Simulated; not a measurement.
# Phonons of MoSe2 (P6_3/mmc) against volume

Wanted: Grüneisen parameters and pressure coefficients of the modes of MoSe2 (P6_3/mmc).

Method: DFT PBE+D3(BJ), scalar-relativistic, plane waves, PAW; PAW set soft_1.

The database entry behind the starting cell has ideal inner coordinates that were not refined, so it need not match the best structure at ambient conditions.

## (1) The structure

Symmetry: P6_3/mmc, No. 194, hexagonal system. The conventional cell has a = 3.288 Å, b = 3.288 Å, c = 12.900 Å, α = 90.00°, β = 90.00°, γ = 120.00°. Nearest to Se lie 3 Mo at 2.49 Å. Mo has 6 Se at 2.49 Å nearest. Farther neighbours and most contacts between anions are not listed.

## (2) A rough relaxation first

The start is far from rest, so a relaxation with loose tolerances brings it close first.

Input file input.yaml:

```yaml
crystal:
  lattice:
    - [3.288, 0.0, 0.0]
    - [-1.644, 2.8474915276, 0.0]
    - [0.0, 0.0, 12.9]
  atoms:
    - { symbol: Se, position: [0.33333333, 0.66666667, 0.625] }
    - { symbol: Se, position: [0.66666667, 0.33333333, 0.125] }
    - { symbol: Se, position: [0.33333333, 0.66666667, 0.875] }
    - { symbol: Se, position: [0.66666667, 0.33333333, 0.375] }
    - { symbol: Mo, position: [0.33333333, 0.66666667, 0.25] }
    - { symbol: Mo, position: [0.66666667, 0.33333333, 0.75] }
kpoints:
  mp_grid: { grid: [9, 9, 2] }
hamiltonian:
  xc: pbe
  dispersion: d3bj
  pseudopotentials: { kind: paw, paw: { folder: soft_1 } }
scf:
  occupations: { method: gaussian, width: 0.1 }
output:
  forces: true
  stress: true
  eigenvalues: true
relax:
  adjacent_minimum: "off"
  f_tol: 0.05
  max_steps: 80
  cell: { stress_tol: 0.5 }
```

The run is started by

```sh
$ dft run input.yaml --threads 4 --pin off --max-ram 16384MiB --backend cpu --events-out ev --progress --plain --runs-dir out
```

Numbers of over 12 decimals in the logs are rounded to 6 here.

Output:

```text
The last accepted step is kept in <dir> (removed where the run ends without a failure and the disk answers)
Engine: dft, x86_64-unknown-linux-gnu
Pseudopotentials: kind: paw
Pseudopotential: Se, paw, valence charge 16, recommended cutoff 420 eV (normal), soft_1/Se.paw
Pseudopotential: Mo, paw, valence charge 14, recommended cutoff 420 eV (normal), soft_1/Mo.paw
Functional definition: PBE
[...]
cell:  # Å, volume = 118.3181 Å³
    - [3.277644, 0.0, 0.0]
    - [-1.638822, 2.838523, 0.0]
    - [0, 0.0, 12.717365]
  atoms:
    - { symbol: Se, position: [0.333333, 0.666667, 0.618383] }
    - { symbol: Se, position: [0.666667, 0.333333, 0.118383] }
    - { symbol: Se, position: [0.333333, 0.666667, 0.881617] }
    - { symbol: Se, position: [0.666667, 0.333333, 0.381617] }
    - { symbol: Mo, position: [0.333333, 0.666667, 0.250000] }
    - { symbol: Mo, position: [0.666667, 0.333333, 0.750000] }
[key lines of the parts left out:]
SCF converged after 5 iterations
Free energy (F): -31795.284291 eV
Fermi energy:    12.929311 eV
P = ⅓ Tr σ = -0.0299 GPa (-0.299 kbar)
```

Wall time 13 s (4 threads of Intel Xeon Platinum 8488C (Sapphire Rapids), shared host); peak memory 0.58 GiB; 47 s of CPU time.

The steps of the relaxation:

```
step  energy less that of the first step (eV)  largest force component (eV/Å)  pressure (GPa)  volume (Å³)
   1                                   0.0000                          1.0992            4.23       120.78
   2                                   0.1409                          1.1824           -1.11       112.09
   3                                  -0.1341                          0.0943           -0.68       118.95
   4                                  -0.1356                          0.0059           -0.03       118.32
  5*                                  -0.1352                          0.0057           -0.03       118.32
```

Relaxation steps marked * repeat the geometry before them on a plane-wave basis chosen anew for their cell, so energy and pressure can jump there. Relaxation step 2 was tried and not accepted.

Forces are held to the 24 operations that the run works with; a distortion that breaks them can't arise in this run.

```
conventional cell, symmetrised  before   after  change
                         a (Å)   3.288   3.278  -0.3 %
                         b (Å)   3.288   3.278  -0.3 %
                         c (Å)  12.900  12.717  -1.4 %
              volume (Å³/atom)   20.13   19.72  -2.0 %
```

The atoms that moved most (Å, as changes of fractional coordinates times the final cell):

```
atom     dx     dy      dz  length
 Se4  0.000  0.000   0.084   0.084
 Se2  0.000  0.000  -0.084   0.084
 Se1  0.000  0.000  -0.084   0.084
 Se3  0.000  0.000   0.084   0.084
```

The relaxed structure:

```xyz
6
Lattice="3.2776 0.0000 0.0000 -1.6388 2.8385 0.0000 0.0000 0.0000 12.7174" Properties=species:S:1:pos:R:3 pbc="T T T"
Se    0.0000    1.8923    7.8642
Se    1.6388    0.9462    1.5055
Se    0.0000    1.8923   11.2118
Se    1.6388    0.9462    4.8532
Mo    0.0000    1.8923    3.1793
Mo    1.6388    0.9462    9.5380
```

Numbers from this step:

```yaml
pressure: -0.02990 GPa
gap_on_the_k_mesh: 0.8452 eV
volume_per_atom: 19.72 Å³
```

In this step the volume went from 20.13 to 19.72 Å³/atom.

## (3) Relaxation

Harmonic phonons are second derivatives at a point where the forces vanish, and they are wanted at zero stress, so atoms and cell are relaxed first.

Input file input.yaml:

```yaml
crystal:
  lattice:
    - [3.2776440226, 0.0, 0.0]
    - [-1.6388220113, 2.8385229881, 0.0]
    - [0.0, 0.0, 12.71736528]
  atoms:
    - { symbol: Se, position: [0.3333333333, 0.6666666667, 0.6183831331] }
    - { symbol: Se, position: [0.6666666667, 0.3333333333, 0.1183831331] }
    - { symbol: Se, position: [0.3333333333, 0.6666666667, 0.8816168669] }
    - { symbol: Se, position: [0.6666666667, 0.3333333333, 0.3816168669] }
    - { symbol: Mo, position: [0.3333333333, 0.6666666667, 0.25] }
    - { symbol: Mo, position: [0.6666666667, 0.3333333333, 0.75] }
kpoints:
  mp_grid: { grid: [9, 9, 2] }
hamiltonian:
  xc: pbe
  dispersion: d3bj
  pseudopotentials: { kind: paw, paw: { folder: soft_1 } }
scf:
  occupations: { method: gaussian, width: 0.02 }
output:
  forces: true
  stress: true
  eigenvalues: true
  write_density: true
  write_potential: true
  elf: true
  volumetric_format: npy
relax:
  adjacent_minimum: "off"
  f_tol: 0.005
  max_steps: 80
  cell: { stress_tol: 0.05 }
```

Output:

```text
[...]
Crystal: 6 atoms, lattice volume = 118.318 Å³
Basis set: ecut = 420 eV, 2347 PW (Γ), exchange–correlation on 48×48×180 points (8 copies of the dense FFT grid, shifted against one another)
Bands: 56, of which v1, the nominal top of the filled ones, is band 46 counted from 1 (45 counted from 0)
Symmetry: 24 space group operations
[...]
k-points: 24 of 162
[...]
SCF iter   1: F=—  HF=-31796.685316 eV  |F-HF|=—  |Δ(HF+E_count)|=         —  Δρ=4.24e-2  dr2=5.68e0  ethr=3.10e-3  ⟨swp⟩=6.5  Hψ=4804  notcnv=0
[...]
SCF iter  10: F=-31795.284291 eV  HF=-31795.284291 eV  |F-HF|=9.54e-9  |Δ(HF+E_count)|=   1.96e-7  Δρ=4.00e-6  dr2=1.26e-8  ethr=1.09e-10  ⟨swp⟩=15.1  Hψ=9397  notcnv=0
SCF 1 converged in 10 iterations: F = -31795.284291 eV  dr2 = 1.26e-8
[...]
relax step   1: F+E_penalty+E_count = -31795.28429097 eV  Δ(F+E_penalty+E_count) = +0.000e0 eV  max|allowed force component| = 5.636e-3 eV/Å  Δτ_max = 0.0000 Å  P = -0.030 GPa  Ω = 118.318 Å³  (10 SCF iters, dr2 threshold 1.00e-7 eV, accepted)
Crystal: 6 atoms, lattice volume = 118.457 Å³
[...]
SCF iter   7: F=-31795.284269 eV  HF=-31795.284269 eV  |F-HF|=1.32e-9  |Δ(HF+E_count)|=   1.75e-8  Δρ=7.82e-7  dr2=9.75e-10  ethr=7.86e-12  ⟨swp⟩=5.7  Hψ=7717  notcnv=0
SCF 2 converged in 7 iterations: F = -31795.284269 eV  dr2 = 9.75e-10
[...]
relax step   2: F+E_penalty+E_count = -31795.28426947 eV  Δ(F+E_penalty+E_count) = +2.151e-5 eV  max|allowed force component| = 8.615e-3 eV/Å  Δτ_max = 0.0033 Å  P = +0.043 GPa  Ω = 118.457 Å³  energy of the carried Pulay correction = -2.230e-5 eV  (7 SCF iters, dr2 threshold 7.23e-9 eV, accepted)
Crystal: 6 atoms, lattice volume = 118.374 Å³
[...]
SCF iter   6: F=-31795.284316 eV  HF=-31795.284316 eV  |F-HF|=2.25e-9  |Δ(HF+E_count)|=   1.04e-9  Δρ=1.85e-6  dr2=7.15e-9  ethr=9.10e-12  ⟨swp⟩=7.0  Hψ=7741  notcnv=0
SCF 3 converged in 6 iterations: F = -31795.284316 eV  dr2 = 7.15e-9
relax step   3: F+E_penalty+E_count = -31795.28431572 eV  Δ(F+E_penalty+E_count) = -4.626e-5 eV  max|allowed force component| = 1.181e-3 eV/Å  Δτ_max = 0.0019 Å  P = +0.004 GPa  Ω = 118.374 Å³  energy of the carried Pulay correction = -9.011e-6 eV  (6 SCF iters, dr2 threshold 8.37e-9 eV, accepted)
[...]
SCF iter   6: F=-31795.284331 eV  HF=-31795.284331 eV  |F-HF|=0.00e0  |Δ(HF+E_count)|=  1.86e-10  Δρ=4.76e-8  dr2=6.99e-12  ethr=1.00e-12  ⟨swp⟩=5.7  Hψ=5606  notcnv=0
SCF 4 converged in 6 iterations: F = -31795.284331 eV  dr2 = 6.99e-12
relax step   4: F+E_penalty+E_count = -31795.28433112 eV  Δ(F+E_penalty+E_count) = -1.540e-5 eV  max|allowed force component| = 1.194e-3 eV/Å  Δτ_max = 0.0000 Å  P = +0.004 GPa  Ω = 118.374 Å³  stress off target by 8.61e-3 GPa  SCF on the basis re-selected at this cell (its energy is not comparable with the rows above)  (6 SCF iters)
basis re-selected at this cell: Δ(F+E_penalty+E_count) = -1.540e-5 eV, ΔP = +0.000 GPa vs the last step (what re-selecting the basis moved, of the pressure what is left beyond the Pulay correction that the steps carried, after the strain that the cell walked since its last selection, with what the two solves' SCF thresholds leave and, on support functions, any second-order correction that the steps lacked; it is no m [...]
SCF converged after 6 iterations
Free energy (F): -31795.284331 eV
[...]
Internal energy: -31795.284331 eV  (E = F + TS)
E sigma→0 (E₀):  -31795.284331 eV
Fermi energy:    12.931761 eV
[...]
--- Forces (eV/Å), atoms counted from 1 ---
  atom   1  Se     0.00000000     0.00000000     0.00119368
  atom   2  Se     0.00000000    -0.00000000     0.00119368
  atom   3  Se    -0.00000000     0.00000000    -0.00119368
  atom   4  Se     0.00000000    -0.00000000    -0.00119368
  atom   5  Mo    -0.00000000     0.00000000     0.00000000
  atom   6  Mo    -0.00000000    -0.00000000     0.00000000
  max |Σ_I F_I| component: 8.10e-18 eV/Å
--- Stress (GPa, compression-positive) ---
        0.008606      -0.000000       0.000000
        0.000000       0.008606       0.000000
        0.000000       0.000000      -0.004829
  P = ⅓ Tr σ = 0.0041 GPa (0.041 kbar)
--- Band table (eV; the first three rows and the last of 24) ---
  k-point 0: bands = [... 42 lower, 11.0292, 11.3163, 11.8226, 12.5067, 14.9731, 14.9731, 15.0617, 15.0617, ... 6 higher]
  k-point 1: bands = [... 42 lower, 10.9984, 10.9984, 12.3435, 12.3435, 14.9902, 14.9902, 14.9902, 14.9902, ... 6 higher]
  k-point 2: bands = [... 42 lower, 10.9863, 11.3574, 11.9369, 12.1926, 14.5847, 14.6316, 14.7394, 14.8208, ... 6 higher]
  k-point 23: bands = [... 42 lower, 9.8758, 9.8758, 12.0734, 12.0734, 13.6829, 13.6829, 14.5605, 14.5605, ... 6 higher]
--- Relaxed structure (3 steps of the walk, 3 accepted, 1 SCFs on fresh bases) ---
[...]
cell:  # Å, volume = 118.3742 Å³
    - [3.276717, 0.0, 0.0]
    - [-1.638359, 2.837721, 0.0]
    - [0.0, 0.0, 12.730587]
  atoms:
    - { symbol: Se, position: [0.333333, 0.666667, 0.618500] }
    - { symbol: Se, position: [0.666667, 0.333333, 0.118500] }
    - { symbol: Se, position: [0.333333, 0.666667, 0.881500] }
    - { symbol: Se, position: [0.666667, 0.333333, 0.381500] }
    - { symbol: Mo, position: [0.333333, 0.666667, 0.25] }
    - { symbol: Mo, position: [0.666667, 0.333333, 0.750000] }
```

Run time: 9.9 s. Hardware: 4 threads; peak memory 0.59 GiB.

Relaxation path:

```
step  energy less that of the first step (eV)  largest force component (eV/Å)  pressure (GPa)  volume (Å³)
   1                                   0.0000                          0.0056           -0.03       118.32
   2                                   0.0000                          0.0086            0.04       118.46
   3                                   0.0000                          0.0012            0.00       118.37
  4*                                   0.0000                          0.0012            0.00       118.37
```

Relaxation steps marked * repeat the geometry before them on a plane-wave basis chosen anew for their cell, so energy and pressure can jump there.

Forces are held to the 24 operations that the run works with; a distortion that breaks them can't arise in this run.

```
conventional cell, symmetrised  before   after  change
                         a (Å)   3.278   3.277  -0.0 %
                         b (Å)   3.278   3.277  -0.0 %
                         c (Å)  12.717  12.731  +0.1 %
              volume (Å³/atom)   19.72   19.73  +0.0 %
```

The relaxed structure:

```cif
data_structure
_symmetry_space_group_name_H-M 'P 1'
_symmetry_Int_Tables_number 1
_cell_length_a 3.2767
_cell_length_b 3.2767
_cell_length_c 12.7306
_cell_angle_alpha 90.000
_cell_angle_beta 90.000
_cell_angle_gamma 120.000
_cell_volume 118.37
loop_
_atom_site_label
_atom_site_type_symbol
_atom_site_fract_x
_atom_site_fract_y
_atom_site_fract_z
_atom_site_occupancy
Se1 Se 0.33333 0.66667 0.61850 1
Se2 Se 0.66667 0.33333 0.11850 1
Se3 Se 0.33333 0.66667 0.88150 1
Se4 Se 0.66667 0.33333 0.38150 1
Mo5 Mo 0.33333 0.66667 0.25000 1
Mo6 Mo 0.66667 0.33333 0.75000 1
```

This step gave:

```
pressure          : 0.004127 GPa
gap on the k-mesh : 0.8513 eV
volume per atom   : 19.73 Å³
```

ELF in the ac plane at fractional y = 0.333, with atoms of Se and Mo within 0.2 Å of it. It is the smooth field of the valence electrons, not physical close to the nuclei.

Ten even steps from '0' (0.04) to '9' (0.85), each cell a mean:
```
23444320000000001
67888764210000124
78888776421112356
77777765322222245
34555432356666432
22332124787567863
22343223677777753
46666543234444323
77887776432112346
78888775321001246
56777643100000013
01222100011111000
20000135789999864
63101479999889998
75213688852113688
74212578875445788
32111235666666665
22333221222222221
22222222344444332
42111357777667776
75223688863124688
74112589875345798
52000368999999998
00000012457776532
```
Columns run along a (3.3 Å), rows up along c (12.7 Å). Atoms in or near the plane, at fractional coordinates: Se at (0.67, 0.12), Se at (0.67, 0.38), Mo at (0.67, 0.75).

Electrostatic potential energy in the ac plane at fractional y = 0.333, with atoms of Se and Mo within 0.2 Å of it. With pseudopotentials it is smooth inside the atoms' cores, unlike the true potential.

Ten even steps from '_' (-37 eV) to '@' (16 eV), each cell a mean:
```
@@@@@@@@@@@@@@@@@@@@@@@@@@@@@@@@@@
@@%%%%%%%%%%@@@@@@@@@@@@@@@@@@@@@@
%%##########%%@@@@@@@@@@@@@@@@@@@@
%%%%%%##%%%%%%%%%%%%%%%%%%%%%%%%%%
%%@@@@@@@@%%%%##++--::..::::==**##
##%%@@@@@@%%##==______________..++
%%%%@@@@@@%%##++::____________--**
%%%%%%%%%%%%%%%%##**++====++**##%%
%%%%######%%%%@@@@@@@@@@@@@@@@@@%%
%%%%######%%%%@@@@@@@@@@@@@@@@@@@@
@@@@@@@@@@@@@@@@@@@@@@@@@@@@@@@@@@
@@@@@@@@@@@@@@@@@@@@@@@@@@@@@@@@@@
@@@@@@@@@@@@@@@@@@@@%%%%%%%%@@@@@@
@@@@@@@@@@@@@@##******##******##%%
%%@@@@@@@@@@%%**++##@@@@@@@@##++**
%%@@@@@@@@@@%%##++**##%%####++**##
%%%%%%%%%%%%%%%%%%##########%%%%%%
####******##%%%%%%@@@@@@@@@@@@%%%%
%%##****####%%%%%%@@@@@@@@@@@@%%%%
%%%%%%%%%%%%%%%%##************##%%
%%@@@@@@@@@@%%**++##@@@@@@%%**++**
%%@@@@@@@@@@%%**++##%%@@@@%%**++##
@@@@@@@@@@@@@@%%####********##%%@@
@@@@@@@@@@@@@@@@@@@@@@@@@@@@@@@@@@
```
Columns run along a (3.3 Å; values clipped at the 3rd and 97th percentile), rows up along c (12.7 Å). Atoms in or near the plane, at fractional coordinates: Se at (0.67, 0.12), Se at (0.67, 0.38), Mo at (0.67, 0.75).

Valence density in the ac plane at fractional y = 0.333, with atoms of Se and Mo within 0.2 Å of it. It is the smooth field of the valence electrons, not physical close to the nuclei.

Ten steps, logarithmic in the rise over the least value, from '_' (0 e/Å³) to '@' (42 e/Å³), each cell a mean:
```
__________________________________
____......________________________
..............__________________..
..................................
................::--======----::..
..________....::==++++****++++--::
..________....::--==++++++++==--::
..................::::----::::....
................________________..
..............____________________
__________________________________
__________________________________
____________________........______
______________..::--==++++--::....
..__________..::--++%%@@@@##==::..
..________......::--++##**++--::..
..................................
....::::........________________..
..................................
....______........::::----::::....
..________....::--++##@@%%##==::..
..__________..::::++##%%%%**==::..
______________....::::::::::....__
__________________________________
```
Columns run along a (3.3 Å), rows up along c (12.7 Å). Atoms in or near the plane, at fractional coordinates: Se at (0.67, 0.12), Se at (0.67, 0.38), Mo at (0.67, 0.75).

In this step the volume went from 19.72 to 19.73 Å³/atom.

## (4) Tight relaxation

A first tight relaxation and response on 9×9×2 k points, not shown, drew a warning on the mesh, so the tight relaxation is repeated on 12×12×3 points.

Input file input.yaml:

```yaml
crystal:
  lattice:
    - [3.276908891, 0.0, 0.0]
    - [-1.6384544455, 2.8378863455, 0.0]
    - [0.0, 0.0, 12.7307478325]
  atoms:
    - { symbol: Se, position: [0.3333333333, 0.6666666667, 0.6185111679] }
    - { symbol: Se, position: [0.6666666667, 0.3333333333, 0.1185111679] }
    - { symbol: Se, position: [0.3333333333, 0.6666666667, 0.8814888321] }
    - { symbol: Se, position: [0.6666666667, 0.3333333333, 0.3814888321] }
    - { symbol: Mo, position: [0.3333333333, 0.6666666667, 0.25] }
    - { symbol: Mo, position: [0.6666666667, 0.3333333333, 0.75] }
kpoints:
  mp_grid: { grid: [12, 12, 3] }
hamiltonian:
  xc: pbe
  dispersion: d3bj
  pseudopotentials: { kind: paw, paw: { folder: soft_1 } }
scf:
  occupations: { method: fixed }
output:
  forces: true
  stress: true
  eigenvalues: true
relax:
  adjacent_minimum: "off"
  f_tol: 0.001
  max_steps: 60
  cell: { stress_tol: 0.01 }
```

Output:

```text
[...]
Crystal: 6 atoms, lattice volume = 118.390 Å³
Basis set: ecut = 420 eV, 2347 PW (Γ), exchange–correlation on 48×48×180 points (8 copies of the dense FFT grid, shifted against one another)
Bands: 56, of which v1, the nominal top of the filled ones, is band 46 counted from 1 (45 counted from 0)
Symmetry: 24 space group operations
[...]
k-points: 38 of 432
[...]
cell:  # Å, volume = 118.3895 Å³
    - [3.276909, 0.0, 0.0]
    - [-1.638454, 2.837886, 0.0]
    - [0.0, 0.0, 12.7307478325]
  atoms:
    - { symbol: Se, position: [0.333333, 0.666667, 0.618511] }
    - { symbol: Se, position: [0.666667, 0.333333, 0.118511] }
    - { symbol: Se, position: [0.333333, 0.666667, 0.881489] }
    - { symbol: Se, position: [0.666667, 0.333333, 0.381489] }
    - { symbol: Mo, position: [0.333333, 0.666667, 0.250000] }
    - { symbol: Mo, position: [0.666667, 0.333333, 0.750000] }
[key lines of the parts left out:]
SCF converged after 7 iterations
Free energy (F): -31795.284871 eV
Fermi energy:    12.504796 eV
P = ⅓ Tr σ = -0.0039 GPa (-0.039 kbar)
```

Wall time 5.7 s (4 threads); peak memory 0.62 GiB.

Little changed from the start: no atom moved by 0.005 Å and no cell edge by 0.1 %.

This step gave:

| Quantity | Value |
| --- | --- |
| pressure | -0.003908 GPa |
| gap on the k-mesh | 0.7725 eV |

The largest force component left is 0.19 meV/Å and the pressure is -0.004 GPa, within the tolerances set. The cell now holds 19.73 Å³/atom.

[end of part 1 of 4]

[Logs are printed without paths, hosts, clocks, repeated set-up lines and the standing remarks that a program may print on its own settings, such as how far it seeks lower states.]

[Hosts, paths, dates, database ids (printed as entryN), source tags and the programs' standing remarks are cut or masked in the printed files.]
